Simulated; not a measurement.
**BaThO3: band edges against volume**

How does the volume move the gap of BaThO3?

Main program and level: unnamed code; DFT PBEsol, scalar-relativistic, plane waves, PAW.

The database entry behind the starting cell is an old determination (1934), so it need not match the best structure at ambient conditions.

### Step 1. Starting point

It takes space group Pm-3m (No. 221, cubic). The conventional cell has a = 4.480 Å, b = 4.480 Å, c = 4.480 Å, α = 90.00°, β = 90.00°, γ = 90.00°. Nearest to Ba lie 12 O at 3.17 Å. Th has 6 O at 2.24 Å nearest. Nearest to O lie 2 Th at 2.24 Å and 4 Ba at 3.17 Å. Farther neighbours and most contacts between anions are not listed.

### Step 2. The cell as tabulated

The cell keeps its given size, so that the results do not carry the functional's error in volume. Symmetry or small forces leave the ions in place.

The input, input.yaml:

```yaml
crystal:
  lattice:
    - [4.48, 0.0, 0.0]
    - [0.0, 4.48, 0.0]
    - [0.0, 0.0, 4.48]
  atoms:
    - { symbol: Ba, position: [0.0, 0.0, 0.0] }
    - { symbol: Th, position: [0.5, 0.5, 0.5] }
    - { symbol: O, position: [0.5, 0.5, 0.0] }
    - { symbol: O, position: [0.0, 0.5, 0.5] }
    - { symbol: O, position: [0.5, 0.0, 0.5] }
kpoints:
  mp_grid: { grid: [6, 6, 6] }
hamiltonian:
  xc: pbesol
scf:
  occupations: { method: gaussian, width: 0.02 }
output:
  forces: true
  stress: true
  eigenvalues: true
  populations: true
  write_density: true
  write_potential: true
  elf: true
  volumetric_format: npy
```

On the command line:

```bash
$ dft run input.yaml --threads 4 --pin off --max-ram 9216MiB --backend cpu --events-out ev --progress --plain --runs-dir out
```

Numbers of over 12 decimals in the logs are rounded to 6 here.

Log:

```text
Th: projections on atomic orbitals take those of the free atom [Xe 4f14 5d10] 5f0 6s2 6p6 6d2 7s2, of charge +0.00 (hamiltonian.pseudopotentials.projection_atoms); the dataset's partial waves leave at most 9.8e-5 of an orbital's norm unspanned inside its sphere
Engine: dft, aarch64-unknown-linux-gnu
Pseudopotentials: kind: paw
Pseudopotential: Ba, paw, valence charge 10, recommended cutoff 420 eV (normal), Ba.paw
Pseudopotential: Th, paw, valence charge 12, recommended cutoff 420 eV (normal), Th.paw
Pseudopotential: O, paw, valence charge 6, recommended cutoff 420 eV (normal), O.paw
Functional definition: PBEsol
  exchange = pbesol_x
  correlation = pbesol_c
Crystal: 5 atoms, lattice volume = 89.915 Å³
Basis set: ecut = 420 eV, 1791 PW (Γ), exchange–correlation on 60×60×60 points (8 copies of the dense FFT grid, shifted against one another)
Bands: 25, of which v1, the nominal top of the filled ones, is band 20 counted from 1 (19 counted from 0)
Symmetry: 48 space group operations
Space group: Pm-3m (ITA 221), of the structure as read, at distance tolerance 4.5e-5 Å
k-points: 20 of 216
Non-local potential: Ba, projectors of the file, l = 0: 3, l = 1: 2, l = 2: 2, l = 3: 2
Non-local potential: Th, projectors of the file, l = 0: 3, l = 1: 2, l = 2: 2, l = 3: 3
Non-local potential: O, projectors of the file, l = 0: 2, l = 1: 2, l = 2: 1
PAW form: soft (Blöchl's): semilocal exchange-correlation on the pseudo side does not see the compensation charge
PAW frozen core: Ba, regenerated for the run's functional, and the local potential with it (the file was generated under x = pbe(κ = 0.804, μ = 0.219515), c = pbe(β = 0.066725))
PAW frozen core: Th, regenerated for the run's functional, and the local potential with it (the file was generated under x = pbe(κ = 0.804, μ = 0.219515), c = pbe(β = 0.066725))
PAW frozen core: O, regenerated for the run's functional, and the local potential with it (the file was generated under x = pbe(κ = 0.804, μ = 0.219515), c = pbe(β = 0.066725))
PAW one-centre angular grid: Ba, 194 points (default); XC on 64 Gauss nodes
PAW one-centre angular grid: Th, 590 points (default); XC on 64 Gauss nodes
PAW one-centre angular grid: O, 110 points (default); XC on 64 Gauss nodes
Initial density: superposition of atomic densities (neutral atoms: chi_scale 0, normalization atom), corrected by the library's trained network
Initial wavefunctions: pseudopotential atomic-orbital guess
Functional: x = pbesol(κ = 0.804, μ = 0.123457), c = pbesol(β = 0.046)
SCF iter   1: F=—  HF=-20610.060040 eV  |F-HF|=—  |Δ(HF+E_count)|=         —  Δρ=1.53e-2  dr2=1.87e-1  ethr=1.77e-3  ⟨swp⟩=7.7  Hψ=2847  notcnv=0
preconditioner: auto → Resta (q_TF=auto, 2.384 Å⁻¹)  ε∞=4.4  [insulator: Δε(μ)=2.664 eV  Ē_g=12.813 eV  σ=0.020 eV  W_gap=1.00  n_scr=18 (ndim 8)  ℏωp=23.5 eV  f_vac=0.001  D(μ)=0.00/eV (n_scr^D=0)  ε∞_Penn≈4.4]
SCF iter   2: F=—  HF=-20610.016440 eV  |F-HF|=—  |Δ(HF+E_count)|=   4.36e-2  Δρ=4.81e-3  dr2=1.41e-2  ethr=4.68e-4  ⟨swp⟩=2.8  Hψ=1043  notcnv=0  defer=19
SCF iter   3: F=—  HF=-20610.013387 eV  |F-HF|=—  |Δ(HF+E_count)|=   3.05e-3  Δρ=1.12e-3  dr2=1.26e-3  ethr=3.54e-5  ⟨swp⟩=2.4  Hψ=806  notcnv=0  defer=20
SCF iter   4: F=—  HF=-20610.013234 eV  |F-HF|=—  |Δ(HF+E_count)|=   1.53e-4  Δρ=3.63e-4  dr2=8.10e-5  ethr=3.16e-6  ⟨swp⟩=3.0  Hψ=965  notcnv=0  defer=20
SCF iter   5: F=—  HF=-20610.013143 eV  |F-HF|=—  |Δ(HF+E_count)|=   9.10e-5  Δρ=5.46e-5  dr2=4.03e-6  ethr=2.03e-7  ⟨swp⟩=2.0  Hψ=725  notcnv=0  defer=20
SCF iter   6: F=—  HF=-20610.013143 eV  |F-HF|=—  |Δ(HF+E_count)|=   6.09e-8  Δρ=2.14e-5  dr2=6.30e-7  ethr=1.01e-8  ⟨swp⟩=2.5  Hψ=813  notcnv=0  defer=20
SCF iter   7: F=-20610.013143 eV  HF=-20610.013143 eV  |F-HF|=2.62e-8  |Δ(HF+E_count)|=   4.52e-8  Δρ=4.89e-6  dr2=3.54e-8  ethr=2.50e-10  ⟨swp⟩=14.6  Hψ=4100  notcnv=0
SCF 1 converged in 7 iterations: F = -20610.013143 eV  dr2 = 3.54e-8
  greatest PAW one-centre occupation: 0.981 electrons in one spin orbital (limit 2), on the Th atom at site 1 (counted from 0), in its partial waves of l = 0
SCF converged after 7 iterations
Free energy (F): -20610.013143 eV
Harris-Foulkes:  -20610.013143 eV  (|F-HF|=2.62e-8)
Internal energy: -20610.013143 eV  (E = F + TS)
E sigma→0 (E₀):  -20610.013143 eV
Fermi energy:    11.622945 eV
--- Per-component energies (eV) ---
  E_band       = -20.505860
  E_kinetic    = 928.735199
  E_local      = -1749.448275  (includes V_loc(G=0)·N_el)
  E_nonlocal   = 364.808033
  E_hartree    = 613.508376
  E_xc         = -776.308506
  E_vxc        = -599.979851  (∫ρ·V_xc dr)
  E_paw        = -17471.501117  (= ΣΔE_a)
  E_vpaw       = -191.652574  (= ΣTr[D̂ρ^β])
  E_aug_tail   = 0.007285  (compensation charges beyond the density's cutoff)
  E_ewald      = -2520.208761
  E_core_change = 0.394625  (= ΣΔE_core)
  E_smearing   = -0.000000  (= −TS)
  E_closure    = -0.000000  (closes the sum)
  Σ components = -20610.013143   (vs F -20610.013143, Δ=0.00e0)
--- Forces (eV/Å), atoms counted from 1 ---
  atom   1  Ba    -0.00000000    -0.00000000    -0.00000000
  atom   2  Th     0.00000000    -0.00000000     0.00000000
  atom   3  O      0.00000000    -0.00000000     0.00000000
  atom   4  O      0.00000000    -0.00000000     0.00000000
  atom   5  O      0.00000000    -0.00000000    -0.00000000
  max |Σ_I F_I| component: 9.95e-29 eV/Å
--- Stress (GPa, compression-positive) ---
        5.457427      -0.000000       0.000000
        0.000000       5.457427       0.000000
        0.000000       0.000000       5.457427
  P = ⅓ Tr σ = 5.4574 GPa (54.574 kbar)
--- Band table (eV; the first three rows and the last of 20) ---
  k-point 0: bands = [... 16 lower, 8.0249, 10.1707, 10.1707, 10.1707, 13.0752, 13.0752, 13.2114, 13.5610, ... 1 higher]
  k-point 1: bands = [... 16 lower, 7.9521, 9.4258, 10.1057, 10.1057, 13.4040, 13.4197, 13.6855, 13.7787, ... 1 higher]
  k-point 2: bands = [... 16 lower, 7.7818, 8.0955, 9.9972, 9.9972, 14.0369, 14.1031, 14.1434, 14.9856, ... 1 higher]
  k-point 19: bands = [... 16 lower, 7.1841, 8.9979, 8.9979, 8.9979, 13.9485, 13.9485, 13.9485, 14.9911, ... 1 higher]
--- Löwdin populations: 5 sites ---
  site symbol       q [e]
     0     Ba      8.1669
     1     Th     11.5245
     2      O      6.6644
     3      O      6.6644
     4      O      6.6644
  spilling = 0.007885 (of n_electrons = 40.000000)
```

Elapsed: 1.1 s, on 4 threads of Arm Neoverse V2, shared host; peak memory 0.48 GiB; 3.7 s of CPU time.

This step gave:

| Item | Value |
| --- | --- |
| free energy | -20610.0131 eV |
| pressure | 5.457 GPa |
| energy per atom | -4122.0026 eV |
| volume per atom | 17.98 Å³/atom |
| VBM k | 0, 0, 0 |
| CBM k | 0, 0, 0 |
| gap on the ground-state mesh | 2.904 eV |
| direct gap on the ground-state mesh | 2.904 eV |

Electrostatic potential energy in the ac plane at fractional y = 0.500, with atoms of Th and O within 0.2 Å of it. With pseudopotentials it is smooth inside the atoms' cores, unlike the true potential.

Values in eV, 14 rows by 14 columns, each cell a mean:
```
 13  13  14  14  13  -5 -28 -34 -21   6  14  14  14  13
 14  14  14  14  13   8  -7 -12  -1  11  14  14  14  14
 14  14  14  13  11   9   6   5   7  10  12  13  14  14
 14  14  13  10   6  -1  -9 -12  -6   2   8  12  14  14
  2   8  12   7  -3 -22 -41 -46 -34 -13   2  10  11   6
-27 -15   6   3 -15 -48 -67 -70 -62 -34  -6   7  -1 -21
-43 -27  -2   1 -23 -60 -70 -70 -70 -46 -12   5 -12 -34
-35 -22   2   2 -20 -55 -69 -70 -67 -41  -9   6  -7 -28
-10   0  10   6  -7 -33 -55 -60 -48 -22  -1   9   8  -5
 13  13  13   9   3  -7 -20 -23 -15  -3   6  11  13  13
 14  14  14  12   9   6   2   1   3   7  10  13  14  14
 14  14  14  14  13  10   2  -2   6  12  13  14  14  14
 13  14  14  14  13   0 -22 -27 -15   8  14  14  14  13
 13  13  14  14  13 -10 -35 -43 -27   2  14  14  14  13
```
Columns run along a (4.5 Å; values clipped at the 3rd and 97th percentile), rows up along c (4.5 Å). Atoms in or near the plane, at fractional coordinates: Th at (0.50, 0.50), O at (0.50, 0.00), O at (0.00, 0.50).

Valence density in the ac plane at fractional y = 0.500, with atoms of Th and O within 0.2 Å of it. It is the smooth field of the valence electrons, not physical close to the nuclei.

Values in e/Å³, 14 rows by 14 columns, each cell a mean:
```
0.0 0.0 0.0 0.1 0.4 1.6 4.5 5.6 3.3 1.0 0.3 0.1 0.0 0.0
0.0 0.0 0.1 0.1 0.3 0.8 1.9 2.4 1.4 0.5 0.2 0.1 0.0 0.0
0.1 0.1 0.1 0.1 0.2 0.4 0.7 0.8 0.6 0.3 0.1 0.1 0.1 0.1
0.3 0.2 0.2 0.1 0.3 0.5 0.8 0.9 0.7 0.4 0.2 0.1 0.2 0.3
1.2 0.8 0.4 0.3 0.6 1.1 1.4 1.4 1.4 0.9 0.4 0.3 0.5 1.0
4.1 2.5 0.9 0.5 0.9 1.5 1.3 1.1 1.5 1.4 0.7 0.6 1.4 3.3
6.8 4.4 1.4 0.7 1.1 1.4 0.9 0.7 1.1 1.4 0.9 0.8 2.4 5.6
5.6 3.5 1.2 0.6 1.1 1.5 1.1 0.9 1.3 1.4 0.8 0.7 1.9 4.5
2.0 1.3 0.6 0.4 0.7 1.4 1.5 1.4 1.5 1.1 0.5 0.4 0.8 1.6
0.5 0.4 0.2 0.2 0.3 0.7 1.1 1.1 0.9 0.6 0.3 0.2 0.3 0.4
0.1 0.1 0.1 0.1 0.2 0.4 0.6 0.7 0.5 0.3 0.1 0.1 0.1 0.1
0.1 0.0 0.1 0.1 0.2 0.6 1.2 1.4 0.9 0.4 0.2 0.1 0.1 0.0
0.0 0.0 0.0 0.1 0.4 1.3 3.5 4.4 2.5 0.8 0.2 0.1 0.0 0.0
0.0 0.0 0.1 0.1 0.5 2.0 5.6 6.8 4.1 1.2 0.3 0.1 0.0 0.0
```
Columns run along a (4.5 Å), rows up along c (4.5 Å). Atoms in or near the plane, at fractional coordinates: Th at (0.50, 0.50), O at (0.50, 0.00), O at (0.00, 0.50).

ELF in the ac plane at fractional y = 0.500, with atoms of Th and O within 0.2 Å of it. It is the smooth field of the valence electrons, not physical close to the nuclei.

Values, 14 rows by 14 columns, each cell a mean:
```
0.02 0.03 0.09 0.37 0.67 0.81 0.71 0.63 0.78 0.77 0.58 0.22 0.05 0.02
0.06 0.05 0.06 0.20 0.46 0.68 0.77 0.78 0.75 0.61 0.36 0.11 0.05 0.05
0.26 0.18 0.08 0.07 0.15 0.29 0.40 0.43 0.36 0.23 0.12 0.06 0.11 0.22
0.62 0.52 0.25 0.09 0.19 0.38 0.48 0.50 0.46 0.31 0.13 0.12 0.36 0.58
0.79 0.74 0.47 0.18 0.45 0.74 0.71 0.66 0.75 0.67 0.31 0.23 0.61 0.77
0.71 0.80 0.64 0.29 0.60 0.75 0.39 0.22 0.58 0.75 0.46 0.36 0.75 0.78
0.42 0.73 0.71 0.35 0.61 0.55 0.07 0.01 0.22 0.66 0.50 0.43 0.78 0.63
0.58 0.77 0.68 0.32 0.61 0.66 0.20 0.07 0.39 0.71 0.48 0.40 0.77 0.71
0.80 0.79 0.55 0.22 0.54 0.80 0.66 0.55 0.75 0.74 0.38 0.29 0.68 0.81
0.70 0.62 0.33 0.12 0.28 0.54 0.61 0.61 0.60 0.45 0.19 0.15 0.46 0.67
0.42 0.32 0.13 0.07 0.12 0.22 0.32 0.35 0.29 0.18 0.09 0.07 0.20 0.37
0.10 0.08 0.06 0.13 0.33 0.55 0.68 0.71 0.64 0.47 0.25 0.08 0.06 0.09
0.02 0.03 0.08 0.32 0.62 0.79 0.77 0.73 0.80 0.74 0.52 0.18 0.05 0.03
0.01 0.02 0.10 0.42 0.70 0.80 0.58 0.42 0.71 0.79 0.62 0.26 0.06 0.02
```
Columns run along a (4.5 Å), rows up along c (4.5 Å). Atoms in or near the plane, at fractional coordinates: Th at (0.50, 0.50), O at (0.50, 0.00), O at (0.00, 0.50).

### Step 3. Effective masses

The curvature is taken from levels at small steps around each extremum, in 13 directions and at two step lengths.

input.yaml, the sections that differ from step 2:

```yaml
scf:
  occupations: { method: gaussian, width: 0.01 }
  n_extra_bands: 11
output:
  eigenvalues: true
  eigenstates:
    kpoints:
      - [0.0, 0.0, 0.0]
      - [0.005704113, 0.0, 0.0]
      - [0.0, 0.005704113, 0.0]
      - [0.0, 0.0, 0.005704113]
      - [0.004033417, 0.004033417, 0.0]
      - [0.004033417, -0.004033417, 0.0]
      - [0.004033417, 0.0, 0.004033417]
      - [0.004033417, 0.0, -0.004033417]
      [... 151 more points cut here ...]
checkpoint:
  read: start.run
  write: ck
  compress: false
  write_wavefunctions: false
  write_every: 100000
# crystal, kpoints, hamiltonian: as in step 2
```

Log:

```text
Warning: checkpoint.read: basis.xc_grid differs: saved 2, current 1 (points along each axis for each point of the dense box; where the key is left out runs that use forces, runs that use the stress, dielectric runs by a finite field, finite-displacement phonons, runs of phonons.displacement_patterns under a GGA or a meta-GGA, phonons by method: dfpt, dielectric runs by the response, runs on support functions, runs on [...]
[...]
Crystal: 5 atoms, lattice volume = 89.915 Å³
Basis set: ecut = 420 eV, 1791 PW (Γ)
Bands: 31, of which v1, the nominal top of the filled ones, is band 20 counted from 1 (19 counted from 0)
Symmetry: 48 space group operations
[...]
k-points: 20 of 216
[...]
iter 1 solved again at ethr=3.59e-6 eV; its pass at ethr=3.10e-3 eV (dr2=1.44e-3 eV) is discarded
SCF iter   1: F=—  HF=-20610.013098 eV  |F-HF|=—  |Δ(HF+E_count)|=         —  Δρ=5.06e-6  dr2=2.85e-8  ethr=3.59e-6  ⟨swp⟩=3.8  Hψ=5030  notcnv=0
eigensolver tolerance schedule: the retry pair's looser diagonalisation over-reported the residual by 50430.67 of it (diagonalisation noise at an unbounded share of the residual, at the tolerance the schedule requests for it); recorded, not acted on — ethr = c·dr2/N_el stays at c = 1.0e-1
[...]
SCF iter   2: F=—  HF=-20610.013096 eV  |F-HF|=—  |Δ(HF+E_count)|=   2.27e-6  Δρ=3.84e-6  dr2=1.02e-8  ethr=7.12e-11  ⟨swp⟩=7.2  Hψ=2893  notcnv=0
SCF iter   3: F=-20610.013096 eV  HF=-20610.013096 eV  |F-HF|=8.19e-9  |Δ(HF+E_count)|=   1.27e-9  Δρ=3.74e-6  dr2=9.70e-9  ethr=2.54e-11  ⟨swp⟩=1.0  Hψ=1680  notcnv=0
SCF 1 converged in 3 iterations: F = -20610.013096 eV  dr2 = 9.70e-9
[...]
NSCF: frozen V_eff on 159 k-points
SCF converged after 3 iterations
Free energy (F): -20610.013096 eV
[...]
Internal energy: -20610.013096 eV  (E = F + TS)
E sigma→0 (E₀):  -20610.013096 eV
Fermi energy:    11.622911 eV
[...]
--- Band table (eV; the first three rows and the last of 20) ---
  k-point 0: bands = [... 16 lower, 8.0247, 10.1705, 10.1705, 10.1705, 13.0753, 13.0753, 13.2115, 13.5610, ... 7 higher]
  k-point 1: bands = [... 16 lower, 7.9520, 9.4256, 10.1055, 10.1055, 13.4042, 13.4199, 13.6855, 13.7788, ... 7 higher]
  k-point 2: bands = [... 16 lower, 7.7816, 8.0953, 9.9970, 9.9970, 14.0369, 14.1032, 14.1436, 14.9856, ... 7 higher]
  k-point 19: bands = [... 16 lower, 7.1838, 8.9977, 8.9977, 8.9977, 13.9485, 13.9485, 13.9485, 14.9911, ... 7 higher]
```

Run time: 3.9 s. Hardware: 4 threads; peak memory 0.54 GiB.

This step gave:

```
gap                                 : 2.905 eV
gap on the ground-state mesh        : 2.905 eV
direct gap on the ground-state mesh : 2.905 eV
least direct gap at the extrema     : 2.905 eV
```

Principal masses from central differences at 0.008 and 0.03 1/Å; none where several bands meet, where no mass tensor could be fitted or where the gap at the point is too small for a parabola. Band extrema:

```
      band  point    k1    k2    k3  valleys in the zone  degeneracy  E - E_VBM (eV)  direct gap there (eV)  m1 (m_e)  m2 (m_e)  m3 (m_e)  DOS mass of one valley (m_e)  conductivity mass (m_e)  non-parabolicity (1/eV)
conduction      Γ     0     0     0                    1           2           2.905                  2.905         -         -         -                             -                        -                        -
conduction      R  -0.5  -0.5  -0.5                    1           3           3.778                  4.951         -         -         -                             -                        -                        -
   valence      Γ     0     0     0                    1           3               0                  2.905         -         -         -                             -                        -                        -
```

Cartesian directions of the cell. Directional masses, by row:

```
      band  point  branch from the edge  offset from the edge (eV)  m along 100 (m_e)  m along 010 (m_e)  m along 001 (m_e)  m along 110 (m_e)  m along 101 (m_e)  m along 011 (m_e)  m along 111 (m_e)
conduction      Γ                     1                          0              0.556              0.556              0.556              0.556              0.556              0.556              0.555
conduction      Γ                     2                          0              0.553              0.553              0.553              0.554              0.554              0.554              0.555
conduction      R                     1                          0               0.89               0.89               0.89              0.715              0.715              0.715              0.672
conduction      R                     2                          0              0.596              0.596              0.596              0.713              0.713              0.713              0.672
conduction      R                     3                          0              0.596              0.596              0.596              0.596              0.596              0.596              0.671
   valence      Γ                     1                          0               2.86               2.86               2.86               2.86               2.86               2.86              0.695
   valence      Γ                     2                          0               2.86               2.86               2.86               0.53               0.53               0.53              0.616
   valence      Γ                     3                          0              0.261              0.261              0.261              0.442              0.442              0.442              0.616
```

Band alignment, in eV, zero at the valence-band maximum:

```
              energy (eV)
conduction Γ         2.90
conduction Γ         2.90
conduction R         3.78
conduction R         3.78
conduction R         3.78
   valence Γ         0.00
   valence Γ         0.00
   valence Γ         0.00
```

The refined gap is 2.905 eV, within a few meV of the value on the ground-state mesh. The valence top is threefold here, which spin–orbit coupling would split.

(Part 1 of 3 ends here.)

[Launcher and loader lines and one remark on files are left out of these logs.]

[Logs are printed without paths, hosts, clocks, repeated set-up lines and the standing remarks that a program may print on its own settings, such as how far it seeks lower states.]

[Hosts, paths, dates, database ids (printed as entryN), source tags and the programs' standing remarks are cut or masked in the printed files.]
